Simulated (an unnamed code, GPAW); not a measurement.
**Energy-loss spectra of NiO2 (model structure) at finite momentum**

Aim: the loss function of NiO2 (model structure) against energy and momentum transfer, as electron energy-loss or inelastic X-ray scattering sees it. The cell was made here by substitution or stacking, whether or not such a phase is known. The cell is first relaxed with the unnamed code.

Main program and level: GPAW 26.7.0; DFT, PBE, plane-wave PAW (GPAW data sets), scalar-relativistic, RPA, finite momentum transfer.

This is a report of a sequence of runs, with most program output left out.

## (1) The structure

The cell holds 3 atoms: 1 Ni and 2 O. Cell: a = 2.617 Å, b = 2.617 Å, c = 27.528 Å, α = 90.0°, β = 90.0°, γ = 60.0°. All S replaced by O in a single layer of NiS2. Vacuum lies along c. The height across the vacuum is the one that the program set for its solve, not the one typed.

## (2) Relaxation

Spectra hang on bond lengths, so the cell is first brought to its minimum.

This step: DFT, PBE, plane-wave PAW, default files, scalar-relativistic, relaxation (unnamed code).

The input, input.yaml:

```yaml
crystal:
  lattice:
    - [2.6170470187, 0.0, 0.0]
    - [1.3085235094, 2.2664292011, 0.0]
    - [0.0, 0.0, 18.36015207]
  atoms:
    - { symbol: Ni, position: [0.3333333333, 0.3333333333, 0.5], spin: 1.0 }
    - { symbol: O, position: [0.0, 0.0, 0.55076472] }
    - { symbol: O, position: [0.6666666667, 0.6666666667, 0.44923528] }
  periodic: [true, true, false]
magnetization:
  spin_polarized: true
kpoints:
  mp_grid: { grid: [10, 10, 1] }
scf:
  occupations: { method: fermi_dirac, width: 0.05 }
hamiltonian:
  xc: pbe
output:
  forces: true
  stress: true
  write_density: true
  write_potential: true
  elf: true
  volumetric_format: npy
relax:
  f_tol: 0.02
  max_steps: 50
  cell: {}
```

On the command line:

```sh
$ dft run input.yaml --threads 1 --pin off --max-ram 4096MiB --backend cpu --events-out ev --progress --plain --runs-dir out
```

Wall time 77 s (1 thread of Arm Neoverse V1, shared host); peak memory 0.47 GiB.

With the open boundary the program solves in a cell lengthened to 27.5 Å along the normal; volumes below are of that cell.

Relaxation path:

```
step  energy less that of the first step (eV)  largest force component (eV/Å)  volume (Å³)
   1                                   0.0000                          2.5637       163.28
   2                                  -0.4436                          1.4070       172.92
   3                                  -0.6486                          0.3414       184.33
   4                                  -0.6559                          0.0787       186.46
   5                                  -0.6561                          0.0037       186.58
  6*                                  -0.7120                          0.0127       186.58
   7                                  -0.7145                          0.0114       189.11
   8                                  -0.7141                          0.0018       189.63
  9*                                  -0.7172                          0.0020       189.63
```

Relaxation steps marked * repeat the geometry before them on a plane-wave basis chosen anew for their cell, so energy and pressure can jump there.

Forces are held to the 12 operations that the run works with; a distortion that breaks them can't arise in this run.

```
cell as run  before  after  change
      a (Å)   2.617  2.820  +7.8 %
      b (Å)   2.617  2.820  +7.8 %
```

The atoms that moved most (Å, along periodic axes as changes of fractional coordinates times the final cell, across vacuum about the mean position):

```
atom     dx     dy      dz  length
  O3  0.000  0.000  -0.010   0.010
  O2  0.000  0.000   0.010   0.010
```

The relaxed structure:

```xyz
3
Lattice="2.8203 0.0000 0.0000 1.4102 2.4425 0.0000 0.0000 0.0000 27.5282" Properties=species:S:1:pos:R:3
Ni    1.4102    0.8142    9.1801
O     0.0000    0.0000   10.1223
O     2.8203    1.6283    8.2379
```

The relaxation ends with a largest force component of 0.0020 eV/Å. The starting moments have collapsed: the run ends non-magnetic.

## (3) Ground state

The self-consistent density comes first; it also tells whether there is a gap, which decides the occupations and the need for a Drude term.

This step: DFT, PBE, plane-wave PAW (GPAW data sets), scalar-relativistic, ground state (GPAW 26.7.0).

The cell differs from the one that the last finished run ended in (c 27.528 → 18.360 Å).

The input, gs.py:

```python
from ase import Atoms
from ase.dft.bandgap import bandgap
from gpaw import GPAW, PW, FermiDirac

atoms = Atoms(['Ni', 'O', 'O'],
              cell=[[2.820346039302, -0.000000000029, 0.000000000000],
                    [1.410173019676, 2.442491317484, 0.000000000000],
                    [0.000000000000, 0.000000000000, 18.360152070000]],
              scaled_positions=[[0.333333333333, 0.333333333333, 0.500000000000],
                                [1.000000000000, 0.000000000000, 0.551318638800],
                                [0.666666666667, 0.666666666667, 0.448681361200]],
              pbc=[True, True, False])
atoms.set_initial_magnetic_moments([1.0, 0.0, 0.0])
atoms.calc = GPAW(mode=PW(400), xc='PBE', kpts={'size': (9, 9, 1), 'gamma': True},
                  occupations=FermiDirac(0.05), maxiter=150, txt='gs.txt')
print('energy (eV)', atoms.get_potential_energy())
print('Fermi level (eV)', atoms.calc.get_fermi_level())
print('valence electrons', atoms.calc.get_number_of_electrons())
print('gap (eV)', bandgap(atoms.calc, output=None)[0])
print('direct gap (eV)', bandgap(atoms.calc, direct=True, output=None)[0])
print('moments', atoms.get_magnetic_moments().round(3).tolist())
atoms.calc.write('gs.gpw')
```

On the command line:

```sh
$ OMP_NUM_THREADS=1 python gs.py
```

Read-outs, printed or worked out from the files:

- energy: -15.94 eV
- Fermi energy: -4.605 eV
- gap on the k-mesh: 1.378 eV
- direct gap on the mesh: 1.512 eV
- electrons: 28

There is a gap, 1.38 eV on this mesh (points off the mesh can give less).

## (4) Bands for the response

The response needs many more empty bands than the density does.

This step: DFT, PBE, plane-wave PAW (GPAW data sets), scalar-relativistic, bands at fixed density (GPAW 26.7.0).

The input, nscf.py:

```python
from ase.dft.bandgap import bandgap
from gpaw import GPAW, FermiDirac

calc = GPAW('gs.gpw').fixed_density(kpts={'size': (26, 26, 1), 'gamma': True}, nbands=48, convergence={'bands': 42},
                                    occupations=FermiDirac(0.001), txt='nscf.txt')
print('gap (eV)', bandgap(calc, output=None)[0])
print('direct gap (eV)', bandgap(calc, direct=True, output=None)[0])
print('top band over the Fermi level (eV)', min(calc.get_eigenvalues(kpt=k)[41] for k in range(len(calc.get_ibz_k_points()))) - calc.get_fermi_level())
calc.write('full.gpw', mode='all')
```

On the command line:

```sh
$ OMP_NUM_THREADS=1 python nscf.py
```

Numbers from this step:

* gap on the k-mesh: 1.311 eV
* direct gap on the mesh: 1.510 eV

## (5) Loss at finite momentum

The inverse dielectric function at finite momentum is what electrons and inelastic X-rays measure.

This step: DFT, PBE, plane-wave PAW (GPAW data sets), scalar-relativistic, RPA, finite momentum transfer (GPAW 26.7.0).

The input, eels.py:

```python
import numpy as np
from gpaw.response.df import DielectricFunction

df = DielectricFunction('full.gpw', frequencies={'type': 'nonlinear', 'domega0': 0.03, 'omega2': 8},
                        ecut=50,
                        eta=0.05,
                        nbands=42,
                        truncation='2D',
                        txt='df.txt')
for i, q_c in enumerate([[0.1153846154, 0.1153846154, 0.0000000000], [0.2307692308, 0.2307692308, 0.0000000000], [0.5000000000, 0.5000000000, 0.0000000000]]):
    df.get_eels_spectrum(xc='RPA', q_c=np.array(q_c), filename=f'eels_{i}.csv')
```

On the command line:

```sh
$ OMP_NUM_THREADS=1 python eels.py
```

Read-outs, printed or worked out from the files:

- centre of weight of the strongest loss peak in the window: 7.795 eV

The loss function −Im 1/ε(q,E) has structure finer than the step of the table below, so its rows give means over 0.5 eV, whole bins alone (the curve runs from 0 to 22.2 eV). Peaks (eV: height): q = 0.30 Å⁻¹ 7.85: 2.37; q = 0.59 Å⁻¹ 8.27: 1.56; q = 1.29 Å⁻¹ 8.70: 0.582, 9.28: 0.229, 11.03: 0.251.

The momentum lies along (0.87, 0.50, 0.00); shown as far as the bands summed reach, 22 eV; for a sheet the height is as the program scales it. Loss function −Im 1/ε(q,E) against energy loss; means over each step:

```
energy loss (eV)  q = 0.30 Å⁻¹  q = 0.59 Å⁻¹  q = 1.29 Å⁻¹
             0.5        5.5e-4        2.6e-4        1.3e-4
             1.0       0.00153        7.3e-4        3.5e-4
             1.5        0.0106       0.00582       0.00359
             2.0        0.0233        0.0128       0.00972
             2.5        0.0419        0.0248        0.0111
             3.0        0.0631        0.0245        0.0182
             3.5        0.0930        0.0291        0.0252
             4.0         0.154        0.0825        0.0221
             4.5         0.155        0.0761        0.0138
             5.0         0.223        0.0782        0.0139
             5.5         0.213        0.0677        0.0196
             6.0         0.350        0.0991        0.0629
             6.5         0.489         0.142        0.0444
             7.0         0.453         0.150        0.0437
             7.5          1.05         0.219        0.0377
             8.0          1.20         0.660        0.0553
             8.5         0.436         0.771         0.282
             9.0         0.215         0.222         0.214
             9.5         0.156         0.117         0.121
            10.0         0.106        0.0924        0.0336
            10.5         0.143        0.0802        0.0352
            11.0         0.145        0.0988         0.168
            11.5         0.133         0.123        0.0622
            12.0         0.121        0.0993        0.0364
            12.5         0.139        0.0955        0.0358
            13.0         0.139         0.103        0.0446
            13.5         0.148         0.120        0.0543
            14.0         0.154         0.117        0.0639
            14.5         0.146         0.112        0.0662
            15.0         0.148         0.112        0.0640
            15.5         0.155         0.119        0.0653
            16.0         0.185         0.118        0.0722
            16.5         0.220         0.125        0.0740
            17.0         0.267         0.145        0.0854
            17.5         0.290         0.167        0.0845
            18.0         0.308         0.175        0.0874
            18.5         0.309         0.168        0.0855
            19.0         0.305         0.177        0.0843
            19.5         0.320         0.191        0.0867
            20.0         0.338         0.201         0.102
            20.5         0.339         0.204         0.116
            21.0         0.332         0.221         0.128
            21.5         0.353         0.233         0.150
```

## (6) Results

* centre of weight of the strongest loss peak in the window (loss at finite momentum, q = 0.30 per Å): 7.80 eV

In words: At q = 0.30 Å⁻¹ the loss function has distinct maxima near 4.8 eV, 6.7 eV, 7.8 eV and 8.3 eV. Loss at finite momentum: the centre of weight of the main loss peak, taken over the points above half height, moves from 7.8 eV at q = 0.30 Å⁻¹ to 8.7 eV at 1.29 Å⁻¹. Heights and fine structure depend on the k-mesh and the broadening typed. The window ends at 22 eV, and stronger loss can lie above it. Excitons are missing, and the PBE gap sets the onset of loss too low as a rule. Besides steps told in other documents, this task had 1 step that the program refused or didn't finish; those not told in a step above aren't shown.

[Machine, clock and banner lines and Python warnings are left out of the logs.]

[Logs are printed without paths, hosts, clocks, repeated set-up lines and the standing remarks that a program may print on its own settings, such as how far it seeks lower states.]

[Hosts, paths, dates, database ids (printed as entryN), source tags and the programs' standing remarks are cut or masked in the printed files.]
